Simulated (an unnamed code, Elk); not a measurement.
**BeI2 (model structure) sheet: optical absorption**

Aim: how much light one layer of BeI2 (model structure) absorbs, and at which energies. The structure is a model built here, which may or may not match a known phase. The cell is first relaxed with the unnamed code.

Method: DFT, PBE, all-electron APW+lo, Dirac cores, scalar-relativistic bands, independent-particle optical response without local fields, in Elk 11.2.3 (patched build).

Most raw output is cut from this account.

**1. Set-up**

The cell holds 3 atoms: 2 I and 1 Be. Its edges and angles: a = 3.740 Å, b = 3.740 Å, c = 30.015 Å, α = 90.0°, β = 90.0°, γ = 120.0°. All Mg replaced by Be in a single layer of MgI2. Vacuum lies along c. The height across the vacuum is the one that the program set for its solve, not the one typed.

**2. Relaxation**

The structure was built or cut out here, so it is relaxed before any spectrum is computed.

This step: DFT, PBE, plane-wave PAW, default files, scalar-relativistic, relaxation (unnamed code).

Contents of input.yaml:

```yaml
crystal:
  lattice:
    - [3.7398329389, 0.0, 0.0]
    - [-1.8699164694, 3.238790331, 0.0]
    - [0.0, 0.0, 19.44]
  atoms:
    - { symbol: I, position: [0.0, 0.0, 0.57992526] }
    - { symbol: I, position: [0.6666666667, 0.3333333333, 0.42007474] }
    - { symbol: Be, position: [0.3333333333, 0.6666666667, 0.5] }
  periodic: [true, true, false]
kpoints:
  mp_grid: { grid: [7, 7, 1] }
scf:
  occupations: { method: fermi_dirac, width: 0.05 }
hamiltonian:
  xc: pbe
output:
  forces: true
  stress: true
relax:
  f_tol: 0.02
  max_steps: 50
  cell: {}
```

Started as:

```console
$ dft run input.yaml --threads 2 --pin off --max-ram 5120MiB --backend cpu --events-out ev --progress --plain --runs-dir out
```

Elapsed: 11 s, on 2 threads of Arm Neoverse V2, shared host; peak memory 0.56 GiB; 20 s of CPU time.

With the open boundary the program solves in a cell lengthened to 30.0 Å along the normal; volumes below are of that cell.

Step by step:

```csv
step,energy less that of the first step (eV),largest force component (eV/Å),volume (Å³)
1,0.0000,0.1827,363.56
2,0.1533,1.4025,386.58
3,-0.0372,0.1396,374.43
4,-0.0486,0.0394,381.11
5,-0.0503,0.0013,385.05
6*,-0.0508,0.0013,385.05
```

Relaxation steps marked * repeat the geometry before them on a plane-wave basis chosen anew for their cell, so energy and pressure can jump there. Relaxation step 2 was tried and not accepted.

The run keeps the 12 symmetry operations that it works with, so distortions that break them were not tested.

```csv
cell as run,before,after,change
a (Å),3.740,3.849,+2.9 %
b (Å),3.740,3.849,+2.9 %
```

The atoms that moved most (Å, along periodic axes as changes of fractional coordinates times the final cell, across vacuum about the mean position):

```csv
atom,dx,dy,dz,length
I1,0.000,0.000,-0.041,0.041
I2,0.000,0.000,0.041,0.041
```

The relaxed structure:

```xyz
3
Lattice="3.8488 0.0000 0.0000 -1.9244 3.3332 0.0000 0.0000 0.0000 30.0150" Properties=species:S:1:pos:R:3
I     0.0000    0.0000   11.2332
I     1.9244    1.1111    8.2068
Be    0.0000    2.2221    9.7200
```

The relaxation ends with a largest force component of 0.0013 eV/Å.

**3. Ground state**

First the ground state: is it a metal or has it a gap?

This step: DFT, PBE, all-electron APW+lo, Dirac cores, scalar-relativistic bands, ground state (Elk 11.2.3 (patched build)).

The cell differs from the one that the last finished run ended in (c 30.015 → 19.440 Å).

Contents of elk.in:

```
tasks
  0
  120

xctype
  20

nempty
  12

lorbcnd
  .true.

rgkmax
  7.0

swidth
  0.0018375

maxscl
  100

epsengy
  1e-05

sppath
  './'

avec
  7.273197012272 -0.000000000055 0.000000000000
  -3.636598506089 6.298773379384 0.000000000000
  0.000000000000 0.000000000000 36.736275862725

atoms
  2
  'I.in'
  2
  0.000000000000 0.000000000000 0.577837011200   0.000 0.000 0.000
  0.666666666667 0.333333333333 0.422162988800   0.000 0.000 0.000
  'Be.in'
  1
  0.333333333333 0.666666666667 0.500000000000   0.000 0.000 0.000

ngridk
  10 10 1

vkloff
  0.2500 0.5000 0.0000
```

Started as:

```console
$ OMP_NUM_THREADS=2 elk
```

This step gave:

```
total energy           : -14253 Ha
Fermi energy           : -1.600 eV
DOS at the Fermi level : 1.99e-9 states/eV/cell
gap on the k-mesh      : 2.588 eV
direct gap on the mesh : 3.047 eV
```

There is a gap, 2.59 eV on this mesh (points off the mesh can give less), so no carriers' term is needed.

**4. Independent particles**

With the density converged, the vertical transitions are summed over the zone.

This step: DFT, PBE, all-electron APW+lo, Dirac cores, scalar-relativistic bands, independent-particle optical response without local fields (Elk 11.2.3 (patched build)).

elk.in: that of step 3 with these lines changed.

```diff
@@ -1,4 +1,7 @@
 tasks
-  0
-  120
+  121
+
+optcomp
+  1 1
+  3 3
 
@@ -17,9 +20,7 @@
 swidth
-  0.0018375
+  0.0055124
 
-maxscl
-  100
-
-epsengy
-  1e-05
+wplot
+  400 100 0
+  0.0 0.55124
```

Started as:

```console
$ OMP_NUM_THREADS=2 elk
```

This step gave:

- static polarisability along x: 2.971 Å

Sum at mesh points, not converged in k; values under the direct gap are tails of Lorentzian lines. The absorbance of the free sheet, E ∥ x by photon energy; read off at these points:

photon energy (eV), absorbance of the free sheet, E ∥ x (%) and a bar:
```
     0.00        0.0 
     0.50        0.0 
     1.00        0.0 
     1.50        0.1 
     2.00        0.1 
     2.50        0.2 
     3.00        0.6 #
     3.50        2.0 ###
     4.00        4.4 ######
     4.50       12.7 ##################
     4.80       20.4 #############################
     5.00       18.4 ##########################
     5.25       21.3 ##############################
     5.50       19.7 ############################
     6.00       16.0 #######################
     6.50       18.0 #########################
     7.00       12.3 #################
     7.50       10.3 ##############
     8.00        8.8 ############
     8.50        8.8 ############
     9.00       10.5 ###############
     9.50        8.0 ###########
    10.00        7.3 ##########
    10.50        8.1 ###########
    11.00        7.1 ##########
    11.50        5.8 ########
    12.00        5.6 ########
    12.50        5.3 #######
    13.00        4.2 ######
    13.50        3.9 ######
    14.00        3.5 #####
    14.50        3.3 #####
```

Sum at mesh points, not converged in k; values under the direct gap are tails of Lorentzian lines. The Im polarisability per area, E ∥ x by photon energy; read off at these points:

```csv
photon energy (eV),"Im polarisability per area, E ∥ x (Å)"
0.00,0
0.50,0.0147
1.00,0.0314
1.50,0.0527
2.00,0.0838
2.50,0.139
3.00,0.317
3.50,0.929
4.00,1.84
4.50,5.15
4.80,8.57
5.00,7.20
5.25,8.28
5.50,7.10
6.00,5.04
6.50,5.36
7.00,3.18
7.50,2.42
8.00,1.89
8.50,1.80
9.00,2.06
9.50,1.44
10.00,1.24
10.50,1.32
11.00,1.10
11.50,0.837
12.00,0.784
12.50,0.706
13.00,0.533
13.50,0.475
14.00,0.407
14.50,0.365
```

The absorbance of the free sheet, E ∥ x has its highest peak at 5.25 eV. 

**5. Summary of results**

```
static polarisability along x : 2.97 Å
```

At this level (PBE, independent particles) the BeI2 sheet has a static in-plane polarisability of 2.97 Å and absorbs 0.2 % of green light at normal incidence. On the mesh the gap is 2.59 eV and the least direct gap 3.05 eV, so on this mesh the band edges lie at different points. Excitons and phonon-assisted transitions are missing, and so are local fields; PBE gaps are as a rule too small, which pulls the onset down and the polarisability up. Spin-orbit coupling is left out although heavy atoms are present. In the base run the cell is 19.4 Å high, and the in-plane polarisability is (ε − 1) times that height over 4π; a run in another cell uses its own height. The mesh misses the corner K of the hexagonal zone, so gaps read from it can be too wide where band edges lie there. The sum runs over mesh points 0.19 Å⁻¹ apart with no interpolation, so peaks are partly noise of the mesh and static values carry its error. The mesh is shifted off Γ, so gaps read from it can miss the band edges. Besides steps told in other documents, this task had 1 run with a known fault of program or setting; those not told in a step above aren't shown.

[Machine, clock and banner lines and Python warnings are left out of the logs.]

[Logs are printed without paths, hosts, clocks, repeated set-up lines and the standing remarks that a program may print on its own settings, such as how far it seeks lower states.]

[Hosts, paths, dates, database ids (printed as entryN), source tags and the programs' standing remarks are cut or masked in the printed files.]
